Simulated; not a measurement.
# MgVBr2O (model structure): what the settings do to the optical spectrum, part 2 of 2

Settings are changed, step by step, from a base run on MgVBr2O (model structure). The structure is a model built here, which may or may not match a known phase.

DFT, PBE+U, plane-wave PAW, default files, scalar-relativistic, independent-particle optical response without local fields.

So far. Step 4 (Coarser mesh, 4×4×1): The static polarisability stays at 1.43 Å, the least direct gap hardly moves (2.517 to 2.515 eV), the onset stays at 4.24 eV and the strongest peak stays at 10.3 eV, in 33 % of the base run's time. Step 5 (Line width, 0.03 eV): The static polarisability stays at 1.43 Å, the least direct gap stays at 2.52 eV, the onset stays at 4.24 eV and the strongest peak stays at 10.3 eV, at about the same cost.

### 7. Sum at the mesh points, 9×9×1

How good is the plain sum over mesh points?

Contents of input.yaml:

```yaml
crystal:
  lattice:
    - [4.3441339616, 0.0, 0.0]
    - [0.0, 3.970536091, 0.0]
    - [0.0, 0.0, 30.7548450895]
  atoms:
    - { symbol: Br, position: [0.4994665242, 0.5, 0.3721179732] }
    - { symbol: Br, position: [0.499478603, 0.5, 0.2535816185] }
    - { symbol: V, position: [0.4994716868, 0.0, 0.3128529236], spin: 2.0 }
    - { symbol: Mg, position: [-0.0005288824, 0.5, 0.3128417094] }
    - { symbol: O, position: [-0.0005274416, 0.0, 0.3128444882] }
  periodic: [true, true, false]
magnetization:
  spin_polarized: true
kpoints:
  mp_grid: { grid: [6, 7, 1] }
scf:
  occupations: { method: gaussian, width: 0.02 }
hamiltonian:
  xc: pbe
  pseudopotentials: { kind: paw }
  hubbard: [{ species: V, l: d, u_eff: 3.25 }]
output:
  optics:
    e_range: [0, 12]
    de: 0.05
    sigma: 0.1
    nscf_kmesh: { grid: [9, 9, 1] }
    kdotp_interpolation: "off"
    bands: { spectra_wanted_up_to: 12 }
```

Command:

```sh
$ dft run input.yaml --threads 4 --pin off --max-ram 8192MiB --backend cpu --events-out ev --progress --plain --runs-dir out
```

Numbers of over 12 decimals in the logs are rounded to 6 here.

Log:

```text
[...]
Crystal: 5 atoms, lattice volume = 530.476 Å³
Basis set: ecut = 420 eV, 10381 PW (Γ)
Bands: 28, of which v1, the nominal top of the filled ones, is band 22 counted from 1 (21 counted from 0)
[...]
k-points: 16 of 42
[...]
SCF 1 converged in 16 iterations: F = -10973.287477 eV  dr2 = 1.76e-12
[...]
SCF converged after 16 iterations
Magnetization: 3.0000 μB (23.0000 up, 20.0000 down)
[...]
Free energy (F): -10973.287477 eV
[...]
Fermi energy:    -3.788990 eV
[...]
(head of the table of spectra)
# eps_inf(xx yy zz) = 1.583710 1.609841 1.577687
# eps_inf_bands = all
# eps_inf_summed_bands(xx yy zz) = 1.563787 1.590696 1.557266
# eps_inf_completed(xx yy zz) = 1.583710 1.609841 1.577687
# k_sum = mesh_points (output.optics.kdotp_interpolation: off)
# eps_inf_relative_error = 0.0047
# f_sum_n_eff(xx yy zz) = 23.147384 23.262383 22.654530 of n_electrons = 43.000000
# f_sum_n_eff_momentum_only(xx yy zz) = 20.378046 20.526653 19.907116
# n_bands = 87
# n_bands_set_by = photon_energy
# valid_up_to_ev = 17.788858
# evaluated_top_ev = 94.400000
# all_electron_strengths = true
# band_completion = completed
# lanczos_steps = 8
# wanted_up_to_ev = 12.000000
```

Elapsed: 74 s, on 4 threads of Arm Neoverse V2, shared host; peak memory 2.6 GiB.

Numbers from this step:

```
least direct gap on the mesh : 2.541 eV
bands summed                 : 87
spectra valid up to          : 17.79 eV
electrons in the f-sum       : 23.15
```

The sum runs over mesh points 0.18 Å⁻¹ apart with no interpolation, so peaks are partly noise of the mesh and static values carry its error.

The absorbance of the free sheet, E ∥ x has structure finer than the step of the table below, so its rows give means over 0.5 eV, whole bins alone (the curve runs from 0 to 12 eV). Peaks (eV: height): base run 6.20: 11.7, 7.90: 15.0, 9.10: 11.6, 10.35: 15.2; sum at the mesh points, 9×9×1 6.25: 12.9, 7.85: 13.1, 8.25: 15.8, 8.55: 11.9, 9.25: 11.6, 10.50: 14.6, 11.45: 11.4.

The runs together, line E ∥ x. The absorbance of the free sheet, E ∥ x by photon energy; means over each step:

```tsv
photon energy (eV)	base run (%)	sum at the mesh points, 9×9×1 (%)
2.0	0	0
2.5	0.0107	0.0106
3.0	0.00585	0.00582
3.5	8.7e-4	8.9e-4
4.0	0.127	0.131
4.5	0.706	0.853
5.0	2.83	2.34
5.5	4.38	4.77
6.0	8.75	8.36
6.5	8.90	9.21
7.0	6.67	6.43
7.5	8.47	9.10
8.0	12.9	12.6
8.5	11.3	11.1
9.0	9.84	9.58
9.5	10.3	10.5
10.0	11.4	11.7
10.5	14.3	14.0
11.0	10.1	10.0
11.5	9.89	10.1
```

The static polarisability stays at 1.43 Å and the least direct gap goes from 2.52 to 2.54 eV, in 36 % of the base run's time.

### 8. Spin-orbit coupling

Spin-orbit coupling splits p, d and f bands, most on heavy atoms, and doubles the states to solve for.

This step: DFT, PBE+U, plane-wave PAW, default files, with spin-orbit coupling, independent-particle optical response without local fields.

Contents of input.yaml:

```yaml
crystal:
  lattice:
    - [4.3441339616, 0.0, 0.0]
    - [0.0, 3.970536091, 0.0]
    - [0.0, 0.0, 30.7548450895]
  atoms:
    - { symbol: Br, position: [0.4994665242, 0.5, 0.3721179732] }
    - { symbol: Br, position: [0.499478603, 0.5, 0.2535816185] }
    - { symbol: V, position: [0.4994716868, 0.0, 0.3128529236], spin: 2.0, spin_axis: [0.0, 0.0, 1.0] }
    - { symbol: Mg, position: [-0.0005288824, 0.5, 0.3128417094] }
    - { symbol: O, position: [-0.0005274416, 0.0, 0.3128444882] }
  periodic: [true, true, false]
magnetization:
  noncollinear: true
  spin_orbit: true
kpoints:
  mp_grid: { grid: [6, 7, 1] }
scf:
  occupations: { method: gaussian, width: 0.02 }
hamiltonian:
  xc: pbe
  pseudopotentials: { kind: paw_fr }
  hubbard: [{ species: V, l: d, u_eff: 3.25 }]
output:
  optics:
    e_range: [0, 12]
    de: 0.05
    sigma: 0.1
    nscf_kmesh: { grid: [10, 10, 1] }
    bands: { spectra_wanted_up_to: 12 }
```

Log:

```text
Warning: the atoms were moved onto the symmetric positions of the space group found under crystal.symmetry.tolerance 1.0e-5 (fractional; no operation is sought that the atoms, as they stand in a round, miss by more than twice it, and no atom is moved by as much as it), and the run uses the moved positions. Before a round's move an operation carried an atom to 3.71e-4 Å from where it should land, the largest such dist [...]
Warning: scf.convergence.dr2_threshold = 1e-7 eV is looser than 1e-11 eV, the default for `output.optics` on PAW and all-electron files: empty levels that such a close leaves unsettled move lines of the spectra; set scf.convergence.dr2_threshold to the tightest value that every SCF of the run reaches
Br: projections on atomic orbitals take those of the free atom [Ar 3d10] 4s2 4p5, of charge +0.00 (hamiltonian.pseudopotentials.projection_atoms); the dataset's partial waves leave at most 2.5e-9 of an orbital's norm unspanned inside its sphere
V: projections on atomic orbitals take those of the free atom [Ne] 3s2 3p6 3d3 4s2, of charge +0.00 (hamiltonian.pseudopotentials.projection_atoms); the dataset's partial waves leave at most 4.1e-10 of an orbital's norm unspanned inside its sphere
Mg: projections on atomic orbitals take those of the free atom [He] 2s2 2p6 3s2, of charge +0.00 (hamiltonian.pseudopotentials.projection_atoms); the dataset's partial waves leave at most 1.6e-11 of an orbital's norm unspanned inside its sphere
O: projections on atomic orbitals take those of the free atom [He] 2s2 2p4, of charge +0.00 (hamiltonian.pseudopotentials.projection_atoms); the dataset's partial waves leave at most 1.5e-11 of an orbital's norm unspanned inside its sphere
Engine: dft, aarch64-unknown-linux-gnu
Pseudopotentials: kind: paw_fr
Pseudopotential: Br, paw_fr, valence charge 7, recommended cutoff 420 eV (normal), Br.paw#standard-fr
Pseudopotential: V, paw_fr, valence charge 13, recommended cutoff 420 eV (normal), V.paw#standard-fr
Pseudopotential: Mg, paw_fr, valence charge 10, recommended cutoff 420 eV (normal), Mg.paw#standard-fr
Pseudopotential: O, paw_fr, valence charge 6, recommended cutoff 420 eV (normal), O.paw#standard-fr
Functional definition: PBE
  parameter kappa = 0.804
  parameter beta = 0.066725
  exchange = pbe_x(kappa = kappa, mu = beta*pi^2/3)
  correlation = pbe_c(beta = beta)
Crystal: 5 atoms, lattice volume = 530.476 Å³
Basis set: ecut = 420 eV, 10381 PW (Γ)
Bands: 54, of which v1, the nominal top of the filled ones, is band 43 counted from 1 (42 counted from 0)
Symmetry: 4 space group operations + 4 with time reversal
Magnetic group: BNS 47.252 (UNI 350), of the structure as read, at distance tolerance 8.1e-5 Å
k-points: 16 of 42 (time reversal used)
Projection manifold: j_resolved (fully-relativistic pseudo-atomic orbitals)
Non-local potential: Br, projectors of the file, l = 0: 2, l = 1: 4, l = 2: 4
[...]
SCF iter   4: F=—  HF=-10973.857217 eV  |F-HF|=—  |Δ(HF+E_count)|=   2.13e-1  Δρ=2.63e-3  dr2=3.78e-2  dr2_m=3.31e-4  ethr=6.77e-4  |M|=3.00e0 ∫|m|=3.21e0 μB  |m|>n=4.2e-1 m-floor=4.2e-1 τ_xc=2.7e-3 mc-row=4.2e-1 uncertified=6218  β_m=0.30  ⟨swp⟩=3.6  Hψ=1779  notcnv=0  defer=71
SCF iter   5: F=—  HF=-10973.989899 eV  |F-HF|=—  |Δ(HF+E_count)|=   1.33e-1  Δρ=9.89e-4  dr2=2.67e-3  dr2_m=3.17e-4  ethr=8.78e-5  |M|=3.00e0 ∫|m|=3.20e0 μB  |m|>n=4.0e-1 m-floor=4.0e-1 τ_xc=3.2e-3 mc-row=4.0e-1 uncertified=5106  β_m=0.30  ⟨swp⟩=3.4  Hψ=1660  notcnv=0  defer=71
Mixer restart at iter 5: flushing history
spin-set hold released at iteration 5 (site moments contracting): the magnetisation degrees of freedom join the quasi-Newton model from the next iteration; the mixer history was flushed
SCF iter   6: F=—  HF=-10974.061669 eV  |F-HF|=—  |Δ(HF+E_count)|=   7.18e-2  Δρ=7.62e-4  dr2=1.50e-3  dr2_m=3.12e-4  ethr=6.20e-6  |M|=3.00e0 ∫|m|=3.19e0 μB  |m|>n=4.2e-1 m-floor=4.2e-1 τ_xc=3.6e-3 mc-row=4.2e-1 uncertified=4095  β_m=0.65  ⟨swp⟩=2.7  Hψ=1713  notcnv=0  defer=74
SCF iter   7: F=—  HF=-10974.137983 eV  |F-HF|=—  |Δ(HF+E_count)|=   7.63e-2  Δρ=3.46e-4  dr2=6.27e-4  dr2_m=9.50e-5  ethr=3.48e-6  |M|=3.00e0 ∫|m|=3.15e0 μB  |m|>n=3.1e-1 m-floor=3.1e-1 τ_xc=5.0e-3 mc-row=3.1e-1 uncertified=25  β_m=0.64  ⟨swp⟩=3.9  Hψ=2027  notcnv=0  defer=74
SCF iter   8: F=—  HF=-10974.138049 eV  |F-HF|=—  |Δ(HF+E_count)|=   6.57e-5  Δρ=2.68e-4  dr2=3.06e-4  dr2_m=3.48e-5  ethr=1.46e-6  |M|=3.00e0 ∫|m|=3.15e0 μB  |m|>n=3.1e-1 m-floor=3.1e-1 τ_xc=5.2e-3 mc-row=3.1e-1 uncertified=22  β_m=0.60  ⟨swp⟩=3.6  Hψ=1801  notcnv=0  defer=69
SCF iter   9: F=—  HF=-10974.138047 eV  |F-HF|=—  |Δ(HF+E_count)|=   1.37e-6  Δρ=1.01e-4  dr2=1.99e-5  dr2_m=1.27e-5  ethr=7.11e-7  |M|=3.00e0 ∫|m|=3.15e0 μB  |m|>n=2.9e-1 m-floor=2.9e-1 τ_xc=5.4e-3 mc-row=2.9e-1 uncertified=12  β_m=0.68  ⟨swp⟩=2.4  Hψ=1364  notcnv=0  defer=69
SCF iter  10: F=—  HF=-10974.138169 eV  |F-HF|=—  |Δ(HF+E_count)|=   1.21e-4  Δρ=3.91e-5  dr2=2.89e-6  dr2_m=2.07e-6  ethr=4.64e-8  |M|=3.00e0 ∫|m|=3.15e0 μB  |m|>n=2.6e-1 m-floor=2.6e-1 τ_xc=5.7e-3 mc-row=2.6e-1  β_m=0.73  ⟨swp⟩=2.9  Hψ=1575  notcnv=0  defer=69
SCF iter  11: F=—  HF=-10974.138174 eV  |F-HF|=—  |Δ(HF+E_count)|=   5.23e-6  Δρ=1.52e-5  dr2=1.43e-6  dr2_m=3.84e-7  ethr=6.72e-9  |M|=3.00e0 ∫|m|=3.14e0 μB  |m|>n=2.5e-1 m-floor=2.5e-1 τ_xc=6.0e-3 mc-row=2.5e-1  β_m=0.69  ⟨swp⟩=2.8  Hψ=1611  notcnv=0  defer=69
SCF iter  12: F=—  HF=-10974.138175 eV  |F-HF|=—  |Δ(HF+E_count)|=   6.60e-7  Δρ=7.58e-6  dr2=1.01e-7  dr2_m=9.39e-8  ethr=3.34e-9  |M|=3.00e0 ∫|m|=3.14e0 μB  |m|>n=2.5e-1 m-floor=2.5e-1 τ_xc=6.1e-3 mc-row=2.5e-1  β_m=0.85  ⟨swp⟩=2.8  Hψ=1686  notcnv=0  defer=69
SCF iter  13: F=—  HF=-10974.138175 eV  |F-HF|=—  |Δ(HF+E_count)|=   8.57e-7  Δρ=5.38e-6  dr2=5.94e-8  dr2_m=4.39e-8  ethr=2.33e-10  |M|=3.00e0 ∫|m|=3.14e0 μB  |m|>n=2.5e-1 m-floor=2.5e-1 τ_xc=6.3e-3 mc-row=2.5e-1  β_m=0.92  ⟨swp⟩=24.8  Hψ=5014  notcnv=0
SCF iter  14: F=-10974.138176 eV  HF=-10974.138176 eV  |F-HF|=3.35e-8  |Δ(HF+E_count)|=   6.56e-7  Δρ=2.59e-6  dr2=4.56e-9  dr2_m=1.15e-8  ethr=1.38e-10  |M|=3.00e0 ∫|m|=3.14e0 μB  |m|>n=2.5e-1 m-floor=2.5e-1 τ_xc=6.6e-3 mc-row=2.5e-1  ⟨swp⟩=5.5  Hψ=2735  notcnv=0
SCF 1 converged in 14 iterations: F = -10974.138176 eV  dr2 = 4.56e-9
[...]
NSCF: frozen V_eff on 36 k-points
```

The job ended after 25 min (4 threads; peak memory 6.4 GiB).

The run was cut off at the time limit after its SCF cycle had converged; no result of it is taken.

### 9. The ladder

Missteps, static runs and runs along another axis are left out of this table.

Times are for 4 threads of Arm Neoverse V2, shared host. The series side by side:

```tsv
no.	run	least direct gap on the mesh (eV)	static polarisability along x (Å)	time	memory (GiB)
1	spectrum	2.517	1.428	3.5 min	3.4
2	coarser mesh, 4×4×1	2.515	1.429	68 s	1.9
3	line width, 0.03 eV	2.517	1.429	3.4 min	3.4
4	sum at the mesh points, 9×9×1 (k not converged)	2.541	1.429	74 s	2.6
```

### 10. What came out

```json
{
  "static polarisability along x": "1.43 Å",
  "onset (0.5 % absorbance, or the direct gap if higher)": "4.24 eV",
  "strongest absorbance peak": "10.3 eV",
  "peak absorbance": "15.3 %"
}
```

The static polarisability changes by under 1 % in “coarser mesh, 4×4×1”, “sum at the mesh points, 9×9×1” and “line width, 0.03 eV”. The absorbance passes 0.5 % only at 4.24 eV, 1.72 eV above the least direct gap: the lowest transitions are weak or forbidden for this polarisation, or few states take part. Excitons and phonon-assisted transitions are missing, and so are local fields. In the base run ε includes the program's bounded estimate of what the bands above those summed add. The magnetic state comes from one start and need not be the lowest. In the base run the cell is 30.8 Å high, and the in-plane polarisability is (ε − 1) times that height over 4π; a run in another cell uses its own height. Besides steps told in other documents, this task had 2 steps that ran out of time; those not told in a step above aren't shown.

[Logs are printed without paths, hosts, clocks, repeated set-up lines and the standing remarks that a program may print on its own settings, such as how far it seeks lower states.]

[Hosts, paths, dates, database ids (printed as entryN), source tags and the programs' standing remarks are cut or masked in the printed files.]
